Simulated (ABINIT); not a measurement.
**Ta (Im-3m): phonons and their coupling to the electrons**

Wanted: the coupling constant λ of Ta (Im-3m) at ambient pressure.

Program: ABINIT 10.8.3. Level of theory: DFT PBE, scalar-relativistic, plane waves, PseudoDojo norm-conserving pseudopotentials. Results are calculated unless marked as measured.

Most raw output is cut from this account.

## 1. The starting structure

It takes space group Im-3m (No. 229, cubic). The conventional cell has a = 3.303 Å, b = 3.303 Å, c = 3.303 Å, α = 90.00°, β = 90.00°, γ = 90.00°. Ta has 8 Ta at 2.86 Å nearest.

## 2. A first look

A first run with smearing and empty bands tells whether the crystal has a gap, which decides between fixed occupations and smearing later on.

probe.abi

```
# ground state
tolvrs 1.0d-08
prtden 1
prtwf 1

# basis, mesh and filling
ecut 25.0
ngkpt 8 8 8
nshiftk 1
shiftk 0.0 0.0 0.0
istwfk *1
occopt 7
tsmear 0.005
nband 12
nstep 100
diemac 9.0
prtebands 0
prtgsr 0

# cell and atoms
acell 3*1.0 Angstrom
rprim 
    -1.65128 1.65128 1.65128
    1.65128 -1.65128 1.65128
    1.65128 1.65128 -1.65128
ntypat 1
znucl 73
natom 1
typat 1
xred 
    0.0 0.0 0.0
pp_dirpath "./pseudo"
pseudos "Ta.upf"
```

Run with:

```sh
> OMP_NUM_THREADS=1 mpirun -n 4 abinit probe.abi > probe.log
```

Wall time 3.2 s (4 MPI ranks of AMD EPYC 9R14 (Zen 4), shared host); 12 s of CPU time.

This step gave:

```
volume per atom   : 18.01 Å³
pressure          : 0.4777 GPa
gap on the k-mesh : 0 eV
```

No gap opens on this mesh, so smearing is kept; the printed pressure holds the stress of the finite basis too.

## 3. Relaxing the cell and atoms

The harmonic expansion needs vanishing forces, and a free crystal bears no stress, so cell and atoms are brought to rest. Stress is more sensitive to the basis than forces are: the last 3 Ha under the cutoff are smoothed with ecutsm, and the cutoff is raised above that of the later runs.

relax.abi

```
# relaxation
ionmov 2
optcell 2
dilatmx 1.08
ntime 40
tolmxf 1.0d-05
tolvrs 1.0d-14
prtwf 0
prtden 0
chksymtnons 0

# basis, mesh and filling
ecut 32.0
ecutsm 3.0
ngkpt 12 12 12
nshiftk 1
shiftk 0.0 0.0 0.0
istwfk *1
occopt 7
tsmear 0.01
nband 12
nstep 100
diemac 1000000.0
prtebands 0
prtgsr 0

# cell and atoms
acell 3*1.0 Angstrom
rprim 
    -1.65128 1.65128 1.65128
    1.65128 -1.65128 1.65128
    1.65128 1.65128 -1.65128
ntypat 1
znucl 73
natom 1
typat 1
xred 
    0.0 0.0 0.0
pp_dirpath "./pseudo"
pseudos "Ta.upf"
```

Run with:

```sh
> OMP_NUM_THREADS=1 mpirun -n 4 abinit relax.abi > relax.log
```

Wall time 21 s (4 MPI ranks).

The steps of the relaxation:

```
step  energy less that of the first step (eV)  largest force (eV/Å)  volume (Å³)
   1                                   0.0000                0.0000        18.01
   2                                  -0.0022                0.0000        18.18
   3                                  -0.0026                0.0000        18.29
   4                                  -0.0026                0.0000        18.29
```

```
conventional cell, symmetrised  before  after  change
                         a (Å)   3.303  3.320  +0.5 %
                         b (Å)   3.303  3.320  +0.5 %
                         c (Å)   3.303  3.320  +0.5 %
              volume (Å³/atom)   18.01  18.29  +1.6 %
```

The relaxed structure:

```
Ta
1.0
    -1.65982    1.65982    1.65982
     1.65982   -1.65982    1.65982
     1.65982    1.65982   -1.65982
Ta
1
Direct
  0.00000 0.00000 0.00000
```

Numbers from this step:

- volume per atom: 18.29 Å³
- pressure: 1.04e-4 GPa

The volume changes by +1.6 % in this run and stands +1.6 % from the first cell.

## 4. Ground state

The response is built on these wavefunctions, so the potential is converged far more tightly than an energy would need. Smearing stays on, as the first look found no gap above 0.3 eV.

gs.abi

```
# ground state
tolvrs 1.0d-16
prtden 1
prtwf 1

# basis, mesh and filling
ecut 25.0
ngkpt 12 12 12
nshiftk 1
shiftk 0.0 0.0 0.0
istwfk *1
occopt 7
tsmear 0.01
nband 12
nstep 100
diemac 1000000.0
prtebands 0
prtgsr 0

# cell and atoms
acell 3*1.0 Angstrom
rprim 
    -1.659815452 1.659815452 1.659815452
    1.659815452 -1.659815452 1.659815452
    1.659815452 1.659815452 -1.659815452
ntypat 1
znucl 73
natom 1
typat 1
xred 
    0.0 0.0 0.0
pp_dirpath "./pseudo"
pseudos "Ta.upf"
```

Run with:

```sh
> OMP_NUM_THREADS=1 mpirun -n 4 abinit gs.abi > gs.log
```

Wall time 6.3 s (4 MPI ranks).

Read from the output:

```yaml
pressure: -0.5690 GPa
```

The cell stands at -0.57 GPa: the relaxation ran with a smoothed and higher cutoff, and the difference is a stress of the finite basis.

## 5. Zone-centre response

At q = 0 one unit cell holds all displacements. The response is solved for single atoms along the cell's directions, and symmetry skips those that follow from others. The crystal is treated as a metal, which screens a static field, so no field response is asked.

dfpt_gamma.abi

```

# common to the responses
getwfk_filepath "gso_WFK"
kptopt 2
nqpt 1
qpt 0.0 0.0 0.0
asr 0
chneut 0

# displacements
rfphon 1
rfatpol 1 1
rfdir 1 1 1
tolvrs 1.0d-10
prtwf 0
prtpot 1

# basis, mesh and filling
ecut 25.0
ngkpt 12 12 12
nshiftk 1
shiftk 0.0 0.0 0.0
istwfk *1
occopt 7
tsmear 0.01
nband 12
nstep 100
diemac 1000000.0
prtebands 0
prtgsr 0

# cell and atoms
acell 3*1.0 Angstrom
rprim 
    -1.659815452 1.659815452 1.659815452
    1.659815452 -1.659815452 1.659815452
    1.659815452 1.659815452 -1.659815452
ntypat 1
znucl 73
natom 1
typat 1
xred 
    0.0 0.0 0.0
pp_dirpath "./pseudo"
pseudos "Ta.upf"
```

Run with:

```sh
> OMP_NUM_THREADS=1 mpirun -n 4 abinit dfpt_gamma.abi > dfpt_gamma.log
```

Elapsed: 11 s, on 4 MPI ranks.

With one atom there are acoustic modes alone, which should vanish; they come out at 1.18 cm⁻¹ in size, the error that the sum rule removes later.

## 6. Phonons on a q mesh

Linear response treats each wavevector of the 4×4×4 mesh in the unit cell; the first-order potentials are kept for the electron-phonon matrix elements.

dfpt_q.abi

```
ndtset 7

# wavevectors
qpt1 0.25 0.0 0.0
qpt2 0.5 0.0 0.0
qpt3 0.25 0.25 0.0
qpt4 0.25 0.25 0.25
qpt5 -0.25 0.25 0.25
qpt6 0.5 0.5 0.25
qpt7 0.5 0.5 0.5

# displacements
getwfk_filepath "gso_WFK"
getwfq_filepath "gso_WFK"
kptopt 3
nqpt 1
rfphon 1
rfatpol 1 1
rfdir 1 1 1
tolvrs 1.0d-10
prtwf 0
prtpot 1

# basis, mesh and filling
ecut 25.0
ngkpt 12 12 12
nshiftk 1
shiftk 0.0 0.0 0.0
istwfk *1
occopt 7
tsmear 0.01
nband 12
nstep 100
diemac 1000000.0
prtebands 0
prtgsr 0

# cell and atoms
acell 3*1.0 Angstrom
rprim 
    -1.659815452 1.659815452 1.659815452
    1.659815452 -1.659815452 1.659815452
    1.659815452 1.659815452 -1.659815452
ntypat 1
znucl 73
natom 1
typat 1
xred 
    0.0 0.0 0.0
pp_dirpath "./pseudo"
pseudos "Ta.upf"
```

Run with:

```sh
> OMP_NUM_THREADS=1 mpirun -n 4 abinit dfpt_q.abi > dfpt_q.log
```

Run time: 14 min. Hardware: 4 MPI ranks; 56 min of CPU time.

This step gave:

- lowest mode on the q mesh (acoustic ones at the zone centre apart): 58.59 cm⁻¹

Frequencies (cm⁻¹) before the sum rule at the irreducible wavevectors but Γ, which is solved apart; negative means imaginary. Frequencies by wavevector:

```
  q (fractions)  star  mode 1  mode 2  mode 3
       0.25 0 0    12   58.59   75.41   111.4
        0.5 0 0     6   87.33   136.5   140.9
    0.25 0.25 0    24   90.18   101.9   145.1
 0.25 0.25 0.25     2   118.9   118.9   118.9
-0.25 0.25 0.25     6   104.3   104.3   139.5
   0.5 0.5 0.25    12   113.3     140   152.3
    0.5 0.5 0.5     1   163.4   163.4   163.4
```

## 7. Dispersion

anaddb transforms the dynamical matrices to force constants and back along the path; points of the mesh come back as solved, but for the sum rule and, in polar crystals, the LO-TO term at Γ; the rest is interpolation.

anaddb.abi

```
ddb_filepath "all_DDB"
output_file "anaddb.abo"
outdata_prefix "anaddb"
ifcflag 1
ngqpt 4 4 4
nqshft 1
q1shft 0.0 0.0 0.0
asr 1
chneut 0
dipdip 0
dipquad 0
quadquad 0
enunit 0
eivec 0
nph1l 62
qph1l 
    0.0 0.0 0.0 1.0
    0.05 -0.05 0.05 1.0
    0.1 -0.1 0.1 1.0
    0.15 -0.15 0.15 1.0
    0.2 -0.2 0.2 1.0
    0.25 -0.25 0.25 1.0
    0.3 -0.3 0.3 1.0
    0.35 -0.35 0.35 1.0
    0.4 -0.4 0.4 1.0
    0.45 -0.45 0.45 1.0
    0.5 -0.5 0.5 1.0
    0.45 -0.45 0.5 1.0
    0.4 -0.4 0.5 1.0
    0.35 -0.35 0.5 1.0
    0.3 -0.3 0.5 1.0
    0.25 -0.25 0.5 1.0
    0.2 -0.2 0.5 1.0
    0.15 -0.15 0.5 1.0
    0.1 -0.1 0.5 1.0
    0.05 -0.05 0.5 1.0
    0.0 0.0 0.5 1.0
    0.0 0.0 0.45 1.0
    0.0 0.0 0.4 1.0
    0.0 0.0 0.35 1.0
    0.0 0.0 0.3 1.0
    0.0 0.0 0.25 1.0
    0.0 0.0 0.2 1.0
    0.0 0.0 0.15 1.0
    0.0 0.0 0.1 1.0
    0.0 0.0 0.05 1.0
    0.0 0.0 0.0 1.0
    0.025 0.025 0.025 1.0
    0.05 0.05 0.05 1.0
    0.075 0.075 0.075 1.0
    0.1 0.1 0.1 1.0
    0.125 0.125 0.125 1.0
    0.15 0.15 0.15 1.0
    0.175 0.175 0.175 1.0
    0.2 0.2 0.2 1.0
    0.225 0.225 0.225 1.0
    0.25 0.25 0.25 1.0
    0.275 0.175 0.275 1.0
    0.3 0.1 0.3 1.0
    0.325 0.025 0.325 1.0
    0.35 -0.05 0.35 1.0
    0.375 -0.125 0.375 1.0
    0.4 -0.2 0.4 1.0
    0.425 -0.275 0.425 1.0
    0.45 -0.35 0.45 1.0
    0.475 -0.425 0.475 1.0
    0.5 -0.5 0.5 1.0
    0.25 0.25 0.25 1.0
    0.225 0.225 0.275 1.0
    0.2 0.2 0.3 1.0
    0.175 0.175 0.325 1.0
    0.15 0.15 0.35 1.0
    0.125 0.125 0.375 1.0
    0.1 0.1 0.4 1.0
    0.075 0.075 0.425 1.0
    0.05 0.05 0.45 1.0
    0.025 0.025 0.475 1.0
    0.0 0.0 0.5 1.0
```

mrgddb.in

```
all_DDB
merged
8
dfpt_gammao_DDB
dfpt_qo_DS1_DDB
dfpt_qo_DS2_DDB
dfpt_qo_DS3_DDB
dfpt_qo_DS4_DDB
dfpt_qo_DS5_DDB
dfpt_qo_DS6_DDB
dfpt_qo_DS7_DDB
```

Run with:

```sh
> mrgddb < mrgddb.in > mrgddb.log
> OMP_NUM_THREADS=1 anaddb anaddb.abi > anaddb.log
```

It took 0.72 s on 1 thread.

Numbers from this step:

```yaml
lowest_frequency_on_the_path: 0 cm⁻¹
```

Anaddb. The phonon branches at the labelled points (cm⁻¹):

```
    point  branch 1  branch 2  branch 3
        Γ         0         0         0
  halfway       104       104       140
        H       163       163       163
  halfway       113       140       152
        N        87       136       141
  halfway        59        75       111
        Γ         0         0         0
  halfway        61        61       136
        P       119       119       119
  halfway       106       136       136
        H       163       163       163
jump to P       119       119       119
  halfway        89       121       138
        N        87       136       141
```

All branches are real along the path.

## 8. Density of states

Sums over the zone need many more wavevectors than were solved, so the interpolation is sampled on a dense mesh.

anaddb.abi

```
ddb_filepath "all_DDB"
output_file "anaddb.abo"
outdata_prefix "anaddb"
ifcflag 1
ngqpt 4 4 4
nqshft 1
q1shft 0.0 0.0 0.0
asr 1
chneut 0
dipdip 0
dipquad 0
quadquad 0
prtdos 2
ng2qpt 19 19 19
dosdeltae 4.5563e-06
ntemper 11
temperinc 100.0
tempermin 0.0
```

Run with:

```sh
> OMP_NUM_THREADS=1 anaddb anaddb.abi > anaddb.log
```

Run time: 0.79 s. Hardware: 1 thread.

Numbers from this step:

```
share of modes beyond 3i cm⁻¹ on the dense interpolated mesh : 0
zero-point energy per atom                                   : 20.72 meV
heat capacity at 300 K                                       : 24.32 J/(mol atoms K)
vibrational entropy at 300 K                                 : 42.13 J/(mol atoms K)
```

The phonon density of states has structure finer than the step of the table below, so its rows give means over 10 cm⁻¹, whole bins alone (the curve runs from -30 to 193 cm⁻¹). Peaks (cm⁻¹: height): 87.0: 0.0551, 139.0: 0.112.

Tetrahedra. The phonon density of states by wavenumber; means over each step:

wavenumber (cm⁻¹), phonon density of states (1/cm⁻¹/cell) and a bar:
```
        0      0.000 
       10      0.000 
       20      0.001 #
       30      0.003 #
       40      0.004 ##
       50      0.006 ###
       60      0.009 ####
       70      0.013 #####
       80      0.023 #########
       90      0.038 ###############
      100      0.023 #########
      110      0.022 #########
      120      0.026 ##########
      130      0.034 #############
      140      0.076 ##############################
      150      0.017 #######
      160      0.005 ##
      170      0.000
```

Harmonic thermodynamic functions per atom, summed over the density of states scaled to three modes an atom; melting is ignored. Thermodynamic functions:

```
T (K)  F_vib (meV/atom)  S (J/mol-atom/K)  C_V (J/mol-atom/K)
    0             20.72                 0                   0
   50             19.82             5.806               11.61
  100             13.81             17.06               20.05
  200            -12.52              32.4               23.57
  300            -51.46             42.13               24.32
  400            -98.93             49.16               24.59
  500            -152.8             54.67               24.71
  600            -211.9             59.18               24.79
  700            -275.3                63               24.83
  800            -342.3             66.32               24.85
  900            -412.6             69.25               24.87
 1000            -485.8             71.87               24.89
```

At 300 K the heat capacity has reached 97 % of the Dulong-Petit value.

## 9. Levels on a dense mesh

The coupling is a sum over pairs of states at the Fermi level and needs a much denser mesh than the density does.

nscf.abi

```
# bands on a dense mesh
iscf -2
getden_filepath "gso_DEN"
tolwfr 1.0d-16
nbdbuf 2
prtwf 1

# basis, mesh and filling
ecut 25.0
ngkpt 36 36 36
nshiftk 1
shiftk 0.0 0.0 0.0
istwfk *1
occopt 7
tsmear 0.01
nband 12
nstep 100
diemac 1000000.0
prtebands 0
prtgsr 0

# cell and atoms
acell 3*1.0 Angstrom
rprim 
    -1.659815452 1.659815452 1.659815452
    1.659815452 -1.659815452 1.659815452
    1.659815452 1.659815452 -1.659815452
ntypat 1
znucl 73
natom 1
typat 1
xred 
    0.0 0.0 0.0
pp_dirpath "./pseudo"
pseudos "Ta.upf"
```

Run with:

```sh
> OMP_NUM_THREADS=1 mpirun -n 4 abinit nscf.abi > nscf.log
```

It took 57 s on 4 MPI ranks.

## 10. Coupling on the Fermi surface

The double-delta sum over the Fermi surface is done by tetrahedra, which need no width.

eph.abi

```
# electron-phonon driver
optdriver 7
eph_task 1
getwfk_filepath "nscfo_WFK"
getddb_filepath "all_DDB"
getdvdb_filepath "all_DVDB"
ddb_ngqpt 4 4 4
eph_intmeth 2
eph_fsewin 0.15
symdynmat 0
dipdip 0
dipquad 0
quadquad 0
ph_ngqpt 12 12 12
ph_nqshift 1
ph_qshift 0.0 0.0 0.0
ph_intmeth 1
ph_smear 3.0 meV
ph_ndivsm 8
ph_nqpath 6
ph_qpath 
    0.0 0.0 0.0
    0.5 -0.5 0.5
    0.0 0.0 0.5
    0.0 0.0 0.0
    0.25 0.25 0.25
    0.5 -0.5 0.5
prtphdos 0

# basis, mesh and filling
ecut 25.0
ngkpt 36 36 36
nshiftk 1
shiftk 0.0 0.0 0.0
istwfk *1
occopt 7
tsmear 0.01
nband 12
nstep 100
diemac 1000000.0
prtebands 0
prtgsr 0

# cell and atoms
acell 3*1.0 Angstrom
rprim 
    -1.659815452 1.659815452 1.659815452
    1.659815452 -1.659815452 1.659815452
    1.659815452 1.659815452 -1.659815452
ntypat 1
znucl 73
natom 1
typat 1
xred 
    0.0 0.0 0.0
pp_dirpath "./pseudo"
pseudos "Ta.upf"
```

Run with:

```sh
> mrgdv merge all_DVDB dfpt_gammao_POT1 dfpt_qo_DS1_POT1 dfpt_qo_DS1_POT2 dfpt_qo_DS2_POT1 dfpt_qo_DS2_POT2 dfpt_qo_DS3_POT1 dfpt_qo_DS3_POT3 dfpt_qo_DS4_POT1 dfpt_qo_DS5_POT1 dfpt_qo_DS6_POT1 dfpt_qo_DS6_POT3 dfpt_qo_DS7_POT1
> OMP_NUM_THREADS=1 mpirun -n 4 abinit eph.abi > eph.log
```

It took 7.3 min on 4 MPI ranks; 29 min of CPU time.

Read from the output:

| Item | Value |
| --- | --- |
| electron-phonon coupling constant | 0.8272 |
| density of states at the Fermi level | 1.339 states/eV/cell |
| logarithmic mean frequency weighted by the coupling | 149.6 K |

Couplings of single modes at the solved wavevectors; frequencies and widths converted from Hartree. Mode couplings:

```
  q (fractions)  mode  frequency (cm⁻¹)  lambda  linewidth (GHz)
       0.25 0 0     1              58.6  0.3835            20.57
       0.25 0 0     2              75.4  0.1906            16.95
       0.25 0 0     3             111.4  0.4993            96.85
        0.5 0 0     1              87.3  0.2357             28.1
        0.5 0 0     2             136.5  0.3434            99.99
        0.5 0 0     3             140.9  0.0989             30.7
    0.25 0.25 0     1              90.2  0.2875            36.55
    0.25 0.25 0     2             101.9  0.3464            56.19
    0.25 0.25 0     3             145.1  0.1372            45.15
 0.25 0.25 0.25     1             118.9  0.4484            99.14
 0.25 0.25 0.25     2             118.9  0.4484            99.14
 0.25 0.25 0.25     3             118.9  0.4444            98.25
-0.25 0.25 0.25     1             104.3  0.3192             54.3
-0.25 0.25 0.25     2             104.3   0.319            54.27
-0.25 0.25 0.25     3             139.5  0.2555            77.73
   0.5 0.5 0.25     1             113.3   0.466            93.53
   0.5 0.5 0.25     2               140  0.2412            73.88
   0.5 0.5 0.25     3             152.3  0.0716            25.96
    0.5 0.5 0.5     1             163.4  0.0275            11.46
    0.5 0.5 0.5     2             163.4  0.0275            11.46
    0.5 0.5 0.5     3             163.4  0.0407            16.98
```

ω_log is not in the output file: it is worked out here from the mode couplings with the weights of the stars. The run also writes an interpolated α²F; it is smeared by 3 meV, which distorts soft spectra, and is not used here.

λ sums to 0.83 on the q mesh, where the acoustic modes at Γ count as zero; the strongest single coupling, 0.50, is that of mode 3 at q = (0.25 0 0) (the Gaussian sums give totals of 0.89 and 0.92).

## 11. Electron-phonon sums

The same sum with Gaussians of 0.14 eV shows how far λ hangs on the way of summing.

eph.abi: that of step 10 with these lines changed.

```diff
@@ -7,3 +7,4 @@
 ddb_ngqpt 4 4 4
-eph_intmeth 2
+eph_intmeth 1
+eph_fsmear 0.005
 eph_fsewin 0.15
```

Run with:

```sh
> OMP_NUM_THREADS=1 mpirun -n 4 abinit eph.abi > eph.log
```

Elapsed: 19 min, on 4 MPI ranks.

Numbers from this step:

| Property | Result |
| --- | --- |
| electron-phonon coupling constant | 0.8854 |
| logarithmic mean frequency weighted by the coupling | 151.8 K |

[end of part 1 of 2]

[Host names and launcher messages were left out of these logs when they were recorded.]

[Logs are printed without paths, hosts, clocks, repeated set-up lines and the standing remarks that a program may print on its own settings, such as how far it seeks lower states.]

[Hosts, paths, dates, database ids (printed as entryN), source tags and the programs' standing remarks are cut or masked in the printed files.]
